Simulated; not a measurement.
# Angle-resolved view of monolayer T-CdI2, strain -4 %, part 3 of 3

Aim: the bands that angle-resolved photoemission would see on monolayer T-CdI2, strain -4 %, and the vacuum level. Spin–orbit coupling is left out of the bands unless a step names it.

DFT, PBEsol, plane-wave PAW, scalar-relativistic; PAW set soft_1.

So far, gap on the k-mesh (eV): step 2 (relaxation) 2.25.

## Step 3: Bands by layer (continued)

From the valence-band maximum. Table of planar mean, electrostatic potential by z:

z (Å), planar mean, electrostatic potential (eV) and a bar from the least value:
```
      0.0       5.97 ##############################
      0.5       5.97 ##############################
      1.0       5.97 ##############################
      1.5       5.97 ##############################
      2.0       5.97 ##############################
      2.5       5.97 ##############################
      3.0       5.97 ##############################
      3.5       5.97 ##############################
      4.0       5.97 ##############################
      4.5       5.97 ##############################
      5.0       5.94 ##############################
      5.5       5.81 ##############################
      6.0       5.22 ############################
      6.5       2.51 ####################
      7.0      -3.60 ###
      7.5      -4.55 
      8.0      -4.24 #
      8.5      -1.74 ########
      9.0      -3.49 ###
      9.5      -3.21 ####
     10.0      -1.70 ########
     10.5      -4.58 
     11.0      -4.49 
     11.5      -3.10 ####
     12.0       3.28 ######################
     12.5       5.39 ############################
     13.0       5.84 ##############################
     13.5       5.94 ##############################
     14.0       5.97 ##############################
     14.5       5.97 ##############################
     15.0       5.97 ##############################
     15.5       5.97 ##############################
     16.0       5.97 ##############################
     16.5       5.97 ##############################
     17.0       5.97 ##############################
     17.5       5.97 ##############################
     18.0       5.97 ##############################
```

Window up to 7.2 eV. Shell moments, by row:

```csv
element,shell,occupied states an atom,centre of occupied part (eV),rms width of occupied part (eV),centre up to the window's top (eV),rms width up to the window's top (eV)
I,5s,1.971,-11.47,1.625,-11.28,2.345
I,5p,5.474,-1.893,1.494,-1.448,2.111
Cd,5s,0.844,-5.349,3.124,-0.6074,4.725
Cd,5p*,0.2725,-2.462,1.996,5.879,1.67
Cd,4d,9.991,-7.537,0.9879,-7.533,1.011
```

The spectra weight each projected shell by its atomic cross section (Dirac–Hartree–Slater) and angular factor, for linear light with the analyser at 0° from the polarisation. Broadening, on top of any smearing of the DOS itself: a Gaussian of 0.1 eV and a Lorentzian of 0.1 eV plus 0 times the binding energy (full widths), Fermi edge at 77 K. Each atom is damped by exp[−depth/(λ cos θ)], θ = 45° from the normal, λ from the universal curve. Curves are cut 10 eV under the photon energy, above any shell that the free atom's threshold puts out of reach, or at the lower edge of the window: 10.7 eV at 21.2 eV, 14.3 eV at 150 eV, 14.3 eV at 400 eV, 14.3 eV at 1486.7 eV and 14.3 eV at 9251.7 eV. A star in tables and legends marks shells that hold the states left over by the projection (1.0 % of the filled ones), a stand-in for orbitals that the files don't project on. Dipole terms alone, which is rough above 3 keV; no background, satellites or final-state effects.

Share of each shell in the spectrum's area (%), by photon energy:

```csv
shell,21.2 eV,150 eV,400 eV,1486.7 eV,9251.7 eV
I 5s,0.0,45.1,8.5,12.1,42.6
I 5p,87.8,31.8,13.5,24.1,40.4
Cd 5s,0.0,3.7,0.7,1.0,3.3
Cd 4d,12.0,19.4,77.2,62.7,13.6
```

Cross sections used, in Mb an electron:

```csv
shell,21.2 eV,150 eV,400 eV,1486.7 eV,9251.7 eV
I 5s,-,0.030,0.0081,9.6e-4,2.8e-5
I 5p,1.9,0.016,0.0057,7.5e-4,1.2e-5
Cd 5s,0.0084,0.012,0.0032,3.6e-4,1.0e-5
Cd 4d,0.96,0.037,0.043,0.0026,6.4e-6
```

Regions along c: top from 10.5 to 15.0 Å, middle from 8.6 to 9.8 Å.

States with weight above 0.08 nearest the zero at K of the zone, within the window kept, -4.3 to 5.8 eV (levels that the program groups as degenerate share a row):

```csv
E (eV),"weight, total","weight, top","weight, middle"
-4.11,1.00,0.22,0.25
-2.77,2.00,0.57,0.36
-2.58,1.00,0.36,0.03
-0.96,2.00,0.63,0.26
2.89,1.00,0.27,0.28
5.67,2.00,0.47,0.67
```

States with weight above 0.08 nearest the zero at Γ of the zone, within the window kept, -4.3 to 5.8 eV (levels that the program groups as degenerate share a row):

```csv
E (eV),"weight, total","weight, top","weight, middle"
-3.92,1.00,0.24,0.27
-1.40,1.00,0.30,0.09
-0.34,2.00,0.72,0.09
0.00,2.00,0.73,0.15
2.97,1.00,0.24,0.20
4.45,1.00,0.27,0.13
5.68,1.00,0.22,0.03
5.72,1.00,0.34,0.03
```

States with weight above 0.08 nearest the zero at M of the zone, within the window kept, -4.3 to 5.8 eV (levels that the program groups as degenerate share a row):

```csv
E (eV),"weight, total","weight, top","weight, middle"
-4.29,1.00,0.23,0.25
-3.49,1.00,0.31,0.11
-2.02,1.00,0.29,0.17
-1.52,1.00,0.32,0.10
-0.79,1.00,0.29,0.15
-0.37,1.00,0.38,0.06
2.25,1.00,0.24,0.27
4.78,1.00,0.27,0.18
5.75,1.00,0.33,0.13
```

The largest force component on a free atom is 0.060 eV/Å. The relaxation held a dispersion term that this run leaves out, so the two needn't agree; the term doesn't enter the levels.

## Step 4: What came out

| Property | Result |
| --- | --- |
| ionisation potential | 5.97 eV |
| electron affinity (Kohn–Sham) | 3.72 eV |

What this shows: The valence top of monolayer T-CdI2, strain -4 % lies 5.97 eV below the vacuum and the lowest empty level 3.72 eV. The gap on the path is indirect, from Γ to M. At 21.2 eV the valence spectrum has its highest listed peaks within 10.2 eV at 0.3 eV (I 5p), 0.8 eV (I 5p), 1.2 eV (I 5p), 2.0 eV (I 5p) and 7.6 eV (Cd 4d). At 1486.7 eV the valence spectrum has its highest listed peak within 13 eV at 7.6 eV (Cd 4d). The shell named is the one with most of the intensity, cross sections included, not always the one with most states there. In the main run, from 1486.7 eV towards hard X-rays the I 5s share grows by 30 points, as its cross section falls more slowly with photon energy than those of the shells it gains on. The strain counts from the parent's lattice, not from this functional's own. Semilocal functionals put filled localised shells such as Cd 4d too near the top of the filled states. Spin–orbit coupling is left out, which matters for the heavy atoms here. The affinity uses the Kohn–Sham gap, which is too small, so the true affinity is lower and the true ionisation potential usually higher.

Measured cost of the runs behind these results (CdI2, 3 atoms, k-mesh 6×6×1, cutoff 420 eV), all on 4 threads of Arm Neoverse V1, shared host:

| run | level | wall time |
| --- | --- | --- |
| relaxation of atoms | PBEsol+D3(BJ) | 4.1 s |
| SCF, states at listed k-points and DOS | PBEsol | 5.8 s |

[Logs are printed without paths, hosts, clocks, repeated set-up lines and the standing remarks that a program may print on its own settings, such as how far it seeks lower states.]

[Hosts, paths, dates, database ids (printed as entryN), source tags and the programs' standing remarks are cut or masked in the printed files.]

[Maps of the electrostatic potential energy from the program leave out the sawtooth potential of an applied field or a dipole correction, so their vacuum need not be flat; work functions include it.]
